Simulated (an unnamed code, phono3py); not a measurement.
# Phonon transport in CaF2 (Fluorite, Fm-3m), part 2 of 4

Wanted: κ(T), lifetimes and mean free paths for CaF2 (Fluorite).

What experiment has found for this phase:
- thermal conductivity 9.76 W/m/K near room temperature (given in “Predicting the lattice thermal conductivity of solids by solving the Boltzmann transport equation: AFLOW - AAPL an automated, accurate and efficient framework”, 2017, arXiv:1611.05481)

unnamed code; DFT LDA, scalar-relativistic, plane waves, PAW.

So far. Step 2 (Probe on a coarse mesh): The start is under -6.5 GPa at this level and looks like an insulator or semiconductor on this mesh. Step 4 (Tight relaxation): The residual pressure is -0.0038 GPa, small enough for phonons.

**5. A faulty attempt**

This input was changed on purpose, to see how the program answers.

input.yaml

```yaml
crystal:
  lattice:
    - [0.0, 2.6629823478, 2.6629823478]
    - [2.6629823478, 0.0, 2.6629823478]
    - [2.6629823478, 2.6629823478, 0.0]
  atoms:
    - { symbol: Ca, position: [0.0, 0.0, 0.0] }
    - { symbol: F, position: [0.25, 0.25, 0.25] }
    - { symbol: F, position: [0.75, 0.75, 0.75] }
kpoints:
  mp_grid: { grid: [6, 6, 6] }
hamiltonian:
  xc: lda
scf:
  occupations: { method: fixed }
  max_iter: 50
output:
  eigenvalues: true
phonons:
  supercell: [2, 2, 2]
  dielectric: false
  third_order: { supercell: [2, 2, 2], pair_cutoff: 2.456 }
  lattice_thermal_conductivity:
    qmesh: [11, 11, 11]
    temperatures: [-10, 0, 300]
    isotope_mass_variance: [{ species: Ca, variance: 0.0002976 }, { species: F, variance: 0.0 }]
```

Started as:

```bash
$ dft run input.yaml --threads 16 --pin off --max-ram 30720MiB --backend cpu --events-out ev --progress --plain --runs-dir out
```

Numbers of over 12 decimals in the logs are rounded to 6 here.

Output:

```text
Error: invalid value for `phonons.lattice_thermal_conductivity.temperatures`: every temperature must be finite and > 0; got -10 K
```

Elapsed: 0.03 s, on 16 threads of Arm Neoverse N1, shared host; peak memory 0.031 GiB.

The input was rejected at the start.

The program's message: “Error: invalid value for `phonons.lattice_thermal_conductivity.temperatures`: every temperature must be finite and > 0; got -10 K”

The fault put into the input: a temperature of 0 K or below.

**6. Third-order constants on small settings**

A small supercell and a short cutoff cost little, and show how far such settings carry.

input.yaml, the sections that differ from step 5:

```yaml
scf:
  occupations: { method: fixed }
phonons:
  method: fd
  dielectric: true
  supercell: [2, 2, 2]
  temperatures: { t_max: 1000, t_step: 50 }
  qpath:
    path:
      - [[0.0, 0.0, 0.0], [0.5, 0.0, 0.5], [0.625, 0.25, 0.625]]
      - [[0.375, 0.375, 0.75], [0.0, 0.0, 0.0], [0.5, 0.5, 0.5], [0.5, 0.25, 0.75], [0.5, 0.0, 0.5]]
    npoints: 10
  third_order: { supercell: [2, 2, 2], pair_cutoff: 2.813 }
  lattice_thermal_conductivity:
    qmesh: [11, 11, 11]
    temperatures: [100.0, 150.0, 200.0, 300.0, 400.0, 500.0, 600.0, 800.0]
    isotope_mass_variance: [{ species: Ca, variance: 0.0002976 }, { species: F, variance: 0.0 }]
# crystal, kpoints, hamiltonian, output: as in step 5
```

Output:

```text
Warning: phonons: the dynamical matrix that this run interpolates holds no multipole term above the dipole-dipole one, and a site of this crystal is no centre of inversion, so its interpolated transverse optical and acoustic branches and sound speeds can stay off near Gamma, and the density of states and the thermodynamics with them. What a run solves at a wave vector of phonons.qpoints, Gamma apart, where the deck admits one, is free of this, and under fd what a larger phonons.supercell samples
Warning: phonons.dielectric: true without phonons.rigid_motions: the static dielectric tensor ε⁰ will be withheld (ε∞, Z* and the rows of modes are given); for a crystal or a slab, whose only rigid motions are the translations, set phonons.rigid_motions: translations
Warning: phonons.third_order: as it is cut ahead of every solve, the batch solves 49 displaced supercells where 33 would do. It runs under 96 of the 384 operations that the crystal's space group holds on the batch's supercell: the batch's rule counts something of the run as laid on the whole of a grid (at basis.xc_grid: 1 a core's charge, or its kinetic-energy density under a functional that reads it; or a nonlocal correlation kernel at every level), which only an operation that permutes or reverses the grid's axes can carry. The force constants lose no accuracy. For the smaller batch, where no nonlocal correlation is read, try basis.xc_grid above 1; [rest of the remark cut]
[...]
Crystal: 24 atoms, lattice volume = 302.152 Å³
Basis set: ecut = 420 eV, 5961 PW (Γ)
Bands: 120, of which v1, the nominal top of the filled ones, is band 96 counted from 1 (95 counted from 0)
Symmetry: 384 space group operations
k-points: 4 of 27
[...]
SCF iter   1: F=—  HF=-26933.247263 eV  |F-HF|=—  |Δ(HF+E_count)|=         —  Δρ=1.55e-7  dr2=2.17e-11  ethr=1.00e-12  ⟨swp⟩=3.0  Hψ=1176  notcnv=0
[...]
SCF iter   2: F=-26933.247263 eV  HF=-26933.247263 eV  |F-HF|=1.46e-11  |Δ(HF+E_count)|=  7.28e-12  Δρ=8.43e-8  dr2=6.22e-12  ethr=1.00e-12  ⟨swp⟩=3.0  Hψ=1028  notcnv=0
SCF 1 converged in 2 iterations: F = -26933.247263 eV  dr2 = 6.22e-12
[...]
Crystal: 3 atoms, lattice volume = 37.769 Å³
Basis set: ecut = 420 eV, 725 PW (Γ), exchange–correlation on 54×54×54 points (8 copies of the dense FFT grid, shifted against one another)
Bands: 16, of which v1, the nominal top of the filled ones, is band 12 counted from 1 (11 counted from 0)
Symmetry: 48 space group operations
k-points: 30 of 216 (irreducible under 8 space group operations, time reversal used)
[...]
SCF iter   3: F=-3366.655908 eV  HF=-3366.655908 eV  |F-HF|=3.55e-11  |Δ(HF+E_count)|=  6.68e-11  Δρ=4.11e-7  dr2=7.19e-11  ethr=1.00e-12  ⟨swp⟩=4.5  Hψ=1859  notcnv=0
SCF 2 converged in 3 iterations: F = -3366.655908 eV  dr2 = 7.19e-11
[...]
NSCF: frozen V_eff on 2 k-points
DFPT response loops at Γ: preconditioner auto → none (the input reference at scf.mixing.eps_inf says where Resta's filter doesn't serve); β = 0.50; Broyden in place of MSR1
Symmetry: 8 space group operations
k-points: 6 of 27 (time reversal used)
[...]
SCF iter   9: F=-26933.247235 eV  HF=-26933.247235 eV  |F-HF|=0.00e0  |Δ(HF+E_count)|=  3.64e-12  Δρ=1.08e-8  dr2=3.52e-13  ethr=1.00e-12  ⟨swp⟩=4.0  Hψ=2279  notcnv=0
SCF 3 converged in 9 iterations: F = -26933.247235 eV  dr2 = 3.52e-13
Symmetry: 2 space group operations
k-points: 10 of 27 (time reversal used)
[...]
SCF iter   7: F=-26933.247244 eV  HF=-26933.247244 eV  |F-HF|=3.64e-12  |Δ(HF+E_count)|=  7.28e-12  Δρ=4.98e-8  dr2=4.75e-12  ethr=1.00e-12  ⟨swp⟩=4.0  Hψ=4851  notcnv=0
SCF 4 converged in 7 iterations: F = -26933.247244 eV  dr2 = 4.75e-12
[...]
Symmetry: 96 space group operations
k-points: 6 of 27
[...]
SCF iter   3: F=-26933.247263 eV  HF=-26933.247263 eV  |F-HF|=7.28e-12  |Δ(HF+E_count)|=  1.46e-11  Δρ=9.04e-8  dr2=5.56e-12  ethr=1.00e-12  ⟨swp⟩=1.2  Hψ=1358  notcnv=0
SCF 5 converged in 3 iterations: F = -26933.247263 eV  dr2 = 5.56e-12
Symmetry: 6 space group operations
[...]
SCF iter   8: F=-26933.243221 eV  HF=-26933.243221 eV  |F-HF|=9.09e-11  |Δ(HF+E_count)|=   1.56e-9  Δρ=5.91e-7  dr2=8.62e-10  ethr=1.00e-12  ⟨swp⟩=2.0  Hψ=2417  notcnv=0
SCF 6 converged in 8 iterations: F = -26933.243221 eV  dr2 = 8.62e-10
[...]
SCF iter   9: F=-26933.234501 eV  HF=-26933.234501 eV  |F-HF|=4.73e-11  |Δ(HF+E_count)|=  3.64e-10  Δρ=3.02e-7  dr2=2.40e-10  ethr=1.00e-12  ⟨swp⟩=4.0  Hψ=3355  notcnv=0
SCF 7 converged in 9 iterations: F = -26933.234501 eV  dr2 = 2.40e-10
[...]
SCF iter   8: F=-26933.243847 eV  HF=-26933.243847 eV  |F-HF|=3.27e-11  |Δ(HF+E_count)|=   1.33e-9  Δρ=5.12e-7  dr2=6.68e-10  ethr=1.00e-12  ⟨swp⟩=2.0  Hψ=3979  notcnv=0
SCF 8 converged in 8 iterations: F = -26933.243847 eV  dr2 = 6.68e-10
[...]
SCF iter   8: F=-26933.241285 eV  HF=-26933.241285 eV  |F-HF|=1.16e-10  |Δ(HF+E_count)|=   6.34e-9  Δρ=5.65e-7  dr2=7.45e-10  ethr=1.00e-12  ⟨swp⟩=3.0  Hψ=4331  notcnv=0
SCF 9 converged in 8 iterations: F = -26933.241285 eV  dr2 = 7.45e-10
[...]
SCF 10 converged in 8 iterations: F = -26933.239616 eV  dr2 = 7.28e-10
Symmetry: 1 space group operations
k-points: 14 of 27 (time reversal used)
[...]
SCF 11 converged in 8 iterations: F = -26933.240985 eV  dr2 = 7.08e-10
[...]
SCF 12 converged in 8 iterations: F = -26933.240758 eV  dr2 = 6.97e-10
[...]
SCF 13 converged in 8 iterations: F = -26933.240358 eV  dr2 = 7.32e-10
[...]
SCF 14 converged in 8 iterations: F = -26933.240115 eV  dr2 = 7.05e-10
[...]
SCF 15 converged in 8 iterations: F = -26933.240683 eV  dr2 = 6.90e-10
[...]
SCF 16 converged in 8 iterations: F = -26933.240964 eV  dr2 = 7.04e-10
[...]
SCF 17 converged in 8 iterations: F = -26933.240051 eV  dr2 = 7.19e-10
[...]
SCF 18 converged in 8 iterations: F = -26933.240311 eV  dr2 = 7.38e-10
[...]
SCF 19 converged in 8 iterations: F = -26933.241174 eV  dr2 = 7.25e-10
[...]
SCF 47 converged in 8 iterations: F = -26933.241895 eV  dr2 = 2.05e-10
[...]
SCF iter   8: F=-26933.241693 eV  HF=-26933.241693 eV  |F-HF|=6.91e-11  |Δ(HF+E_count)|=   1.12e-9  Δρ=2.55e-7  dr2=1.91e-10  ethr=1.00e-12  ⟨swp⟩=4.0  Hψ=5096  notcnv=0
SCF 48 converged in 8 iterations: F = -26933.241693 eV  dr2 = 1.91e-10
[...]
SCF iter   8: F=-26933.241008 eV  HF=-26933.241008 eV  |F-HF|=4.00e-11  |Δ(HF+E_count)|=   1.04e-9  Δρ=2.68e-7  dr2=2.11e-10  ethr=1.00e-12  ⟨swp⟩=4.0  Hψ=3640  notcnv=0
SCF 49 converged in 8 iterations: F = -26933.241008 eV  dr2 = 2.11e-10
[...]
SCF iter   8: F=-26933.242651 eV  HF=-26933.242651 eV  |F-HF|=2.91e-11  |Δ(HF+E_count)|=  8.88e-10  Δρ=2.92e-7  dr2=2.09e-10  ethr=1.00e-12  ⟨swp⟩=4.0  Hψ=3640  notcnv=0
SCF 50 converged in 8 iterations: F = -26933.242651 eV  dr2 = 2.09e-10
[...]
SCF iter   8: F=-26933.240932 eV  HF=-26933.240932 eV  |F-HF|=1.09e-11  |Δ(HF+E_count)|=  7.86e-10  Δρ=2.88e-7  dr2=2.03e-10  ethr=1.00e-12  ⟨swp⟩=4.0  Hψ=3590  notcnv=0
SCF 51 converged in 8 iterations: F = -26933.240932 eV  dr2 = 2.03e-10
[...]
SCF iter   8: F=-26933.242609 eV  HF=-26933.242609 eV  |F-HF|=5.09e-11  |Δ(HF+E_count)|=  9.57e-10  Δρ=2.76e-7  dr2=2.08e-10  ethr=1.00e-12  ⟨swp⟩=4.0  Hψ=3640  notcnv=0
SCF 52 converged in 8 iterations: F = -26933.242609 eV  dr2 = 2.08e-10
[...]
SCF iter   8: F=-26933.241997 eV  HF=-26933.241997 eV  |F-HF|=6.55e-11  |Δ(HF+E_count)|=   1.03e-9  Δρ=2.74e-7  dr2=1.92e-10  ethr=1.00e-12  ⟨swp⟩=4.0  Hψ=5025  notcnv=0
SCF 53 converged in 8 iterations: F = -26933.241997 eV  dr2 = 1.92e-10
[...]
SCF iter   8: F=-26933.241619 eV  HF=-26933.241619 eV  |F-HF|=1.82e-11  |Δ(HF+E_count)|=  8.99e-10  Δρ=2.92e-7  dr2=2.11e-10  ethr=1.00e-12  ⟨swp⟩=4.0  Hψ=5096  notcnv=0
SCF 54 converged in 8 iterations: F = -26933.241619 eV  dr2 = 2.11e-10
SCF converged after 2 iterations
Free energy (F): -26933.247263 eV
[...]
Internal energy: -26933.247263 eV  (E = F + TS)
E sigma→0 (E₀):  -26933.247263 eV
Fermi energy:    3.654291 eV
[...]
--- Band table (eV) ---
  k-point 0: bands = [... 92 lower, 3.3833, 3.6543, 3.6543, 3.6543, 11.0357, 11.7318, 11.7318, 11.7318, ... 20 higher]
  k-point 1: bands = [... 92 lower, 3.2431, 3.4230, 3.4230, 3.4230, 11.7366, 11.9670, 11.9670, 11.9670, ... 20 higher]
  k-point 2: bands = [... 92 lower, 3.3991, 3.3991, 3.5835, 3.5835, 11.9524, 11.9876, 11.9876, 12.0794, ... 20 higher]
  k-point 3: bands = [... 92 lower, 3.3839, 3.3839, 3.4186, 3.4758, 12.1637, 12.2166, 12.2166, 12.2601, ... 20 higher]
--- Phonons: 2 displaced members + reference (amplitude 0.0025 Å, Σ member SCF iterations 16) ---
  symmetry images taken by strict's conditions (phonons.symmetry_images: auto; settled by a core's charge or kinetic-energy density on sites where symmetry forbids the force that would show it, while other sites can bear one)
  ASR residual: 1.897e-4 → 0.000e0 eV/Å²; symmetrization residual: 8.980e-5 eV/Å²
  largest component of a force at the reference: 7.2e-20 eV/Å
  ASR residual per site (eV/Å²): 1.76e-4 1.90e-4 1.90e-4
  Γ frequencies (cm⁻¹): 0.00 0.00 0.00 277.56 277.56 277.56 338.96 338.96 338.96
  Unit cell's response to a homogeneous field, on a k mesh of 6×6×6: 1 representative field direction (Σ response iterations 7)
  ε∞ (high-frequency dielectric tensor):
        2.369498    -0.000000    -0.000000
        0.000000     2.369498    -0.000000
       -0.000000    -0.000000     2.369498
  ε⁰ (static dielectric tensor): not given — the deck does not say what the cell's rigid motions are, and on a molecule in a box or a wire the rigid rotations would enter the sum over the modes at Γ. For a crystal or a slab, whose only rigid motions are the translations, set phonons.rigid_motions: translations.
  Born effective charges Z* (e; rows j = field, columns β = displacement):
    site 0:
         2.38065    0.00000   -0.00000
         0.00000    2.38065    0.00000
         0.00000   -0.00000    2.38065
    site 1:
        -1.19032   -0.00000    0.00000
        -0.00000   -1.19032   -0.00000
         0.00000    0.00000   -1.19032
    site 2:
        -1.19032   -0.00000    0.00000
        -0.00000   -1.19032   -0.00000
         0.00000    0.00000   -1.19032
  Z* charge neutrality: 6.753e-6 e pre-enforcement
  k-mesh period / interband length: 22.6 Å / 0.86 Å = 26.23 at k = (0.0000, 0.0000, 0.0000), direct gap 7.652 eV — 14 or more, which is no proof of convergence
  optical modes at Γ without the LO–TO term, one row a degenerate level:
      ω (cm⁻¹)  modes    IR ((D/Å)²/amu)
        277.56      3            20.1109
        338.96      3             0.0000
  optical modes at Γ + LO–TO along q̂ = [1.0000, 0.0000, 0.0000]:
      ω (cm⁻¹)  modes    IR ((D/Å)²/amu)
        277.56      2            13.4073
        338.96      3             0.0000
        486.62      1             6.7036
  optical modes at Γ + LO–TO along q̂ = [0.0000, 1.0000, 0.0000]:
      ω (cm⁻¹)  modes    IR ((D/Å)²/amu)
        277.56      2            13.4073
        338.96      3             0.0000
        486.62      1             6.7036
  optical modes at Γ + LO–TO along q̂ = [0.0000, 0.0000, 1.0000]:
      ω (cm⁻¹)  modes    IR ((D/Å)²/amu)
        277.56      2            13.4073
        338.96      3             0.0000
        486.62      1             6.7036
  density of states and harmonic sums: on the 20×20×20 q-mesh, interpolated from the force constants of a 2×2×2 supercell (with the dipole–dipole term)
  largest difference from the sums on the solved wave vectors: F 5.21e-2 eV, S 8.47e-5 and C_V 3.20e-5 eV/K
  zero-point energy: 0.150318 eV/cell   skipped modes (ω ≤ 0): 3   left out of the sums: 4.17e-5 of the cell's modes: C_V's classical limit lies that fraction below 3 k_B per atom; for a crystal, a wire or a layer, F and S can be off by more, and a phonons.interpolated_qmesh denser along its periods is the remedy for the sampling
--- Third-order force constants: 49 member SCFs in a 2×2×2 supercell (pair cutoff 2.813 Å, amplitude 0.03 Å, SCF threshold 1.00e-9 eV, Σ member SCF iterations 393) ---
[...]
159 force-constant blocks with the first atom in the home cell, fitted with 21 parameters over 6 symmetry orbits; no atom triplet left out
  sum-rule residual: 1.267e0 → 1.621e-14 eV/Å³; symmetrization residual: 9.710e-3 eV/Å³; largest sum-rule correction relative to its orbit: 8.143e-2, on the orbit of the block of home site 1 with site 1 of cell (0, 0, 0) and site 1 of cell (0, 0, 0), whose norm before the correction was 3.535e1 eV/Å³
--- Lattice thermal conductivity: 11×11×11 mesh (56 irreducible points), tetrahedron method ---
  three-phonon and isotope scattering only; four-phonon, boundary and, in a metal, phonon-electron scattering are left out
  each conductivity is what the modes' populations carry and what the coherences between them add
  conductivity (a third of the tensor's trace), W/(m K), in the relaxation-time approximation and from the full solution:
       T (K)   relaxation time   full solution  iterations             ending  least Ritz value
      100.00           53.1894         54.9083           7          converged          6.947e-1
      150.00           31.5738         32.4950           7          converged          6.756e-1
      200.00           23.3492         23.9624           7          converged          6.678e-1
      300.00           15.7363         16.0987           7          converged          6.614e-1
      400.00           11.9882         12.2459           7          converged          6.589e-1
      500.00            9.7337          9.9344           7          converged          6.576e-1
      600.00            8.2258          8.3907           7          converged          6.568e-1
      800.00            6.3366          6.4584           7          converged          6.561e-1
```

The job ended after 3.7 min (16 threads; peak memory 2.2 GiB; 56 min of CPU time).

This step gave:

```yaml
lowest_frequency_on_the_path: 0 cm⁻¹
zero_point_energy: 0.1503 eV/cell
point_group: m-3m
highest_frequency: 486.6 cm⁻¹
debye_temperature_from_the_second_moment: 524 K
kappa_at_300_k_relaxation_time: 15.74 W/m/K
kappa_at_300_k_full_solution: 16.1 W/m/K
dipole_term: run
mean_free_path_at_half_of_kappa: 9.98 nm
share_of_kappa_above_the_three_lowest_branches: 0.358
third_order_blocks: 159
periodic_aliases_dropped: 0
largest_relative_sum_rule_correction: 0.08143
displaced_cells_third_order: 49
```

W/m/K. Kappa, by row:

| T (K) | RTA xx | RTA yy | RTA zz | full xx | full yy | full zz | coherence part xx | coherence part yy | coherence part zz | ending | iterations | least Ritz value |
| --- | --- | --- | --- | --- | --- | --- | --- | --- | --- | --- | --- | --- |
| 100 | 53.19 | 53.19 | 53.19 | 54.91 | 54.91 | 54.91 | 0.1294 | 0.1294 | 0.1294 | converged | 7 | 0.695 |
| 150 | 31.57 | 31.57 | 31.57 | 32.5 | 32.5 | 32.5 | 0.2338 | 0.2338 | 0.2338 | converged | 7 | 0.676 |
| 200 | 23.35 | 23.35 | 23.35 | 23.96 | 23.96 | 23.96 | 0.2999 | 0.2999 | 0.2999 | converged | 7 | 0.668 |
| 300 | 15.74 | 15.74 | 15.74 | 16.1 | 16.1 | 16.1 | 0.381 | 0.381 | 0.381 | converged | 7 | 0.661 |
| 400 | 11.99 | 11.99 | 11.99 | 12.25 | 12.25 | 12.25 | 0.4277 | 0.4277 | 0.4277 | converged | 7 | 0.659 |
| 500 | 9.734 | 9.734 | 9.734 | 9.934 | 9.934 | 9.934 | 0.4581 | 0.4581 | 0.4581 | converged | 7 | 0.658 |
| 600 | 8.226 | 8.226 | 8.226 | 8.391 | 8.391 | 8.391 | 0.48 | 0.48 | 0.48 | converged | 7 | 0.657 |
| 800 | 6.337 | 6.337 | 6.337 | 6.458 | 6.458 | 6.458 | 0.5118 | 0.5118 | 0.5118 | converged | 7 | 0.656 |

This rung gives 15.7 W/(m K) at 300 K by relaxation time, but with 24 atoms, 2 neighbour distances inside the cutoff and a 11×11×11 mesh it is a test, not the conductivity of the crystal.

(Continued in part 3 of 4.)

[Logs are printed without paths, hosts, clocks, repeated set-up lines and the standing remarks that a program may print on its own settings, such as how far it seeks lower states.]

[Hosts, paths, dates, database ids (printed as entryN), source tags and the programs' standing remarks are cut or masked in the printed files.]

[A step with changed settings may run another functional than the one named; its input shows which.]
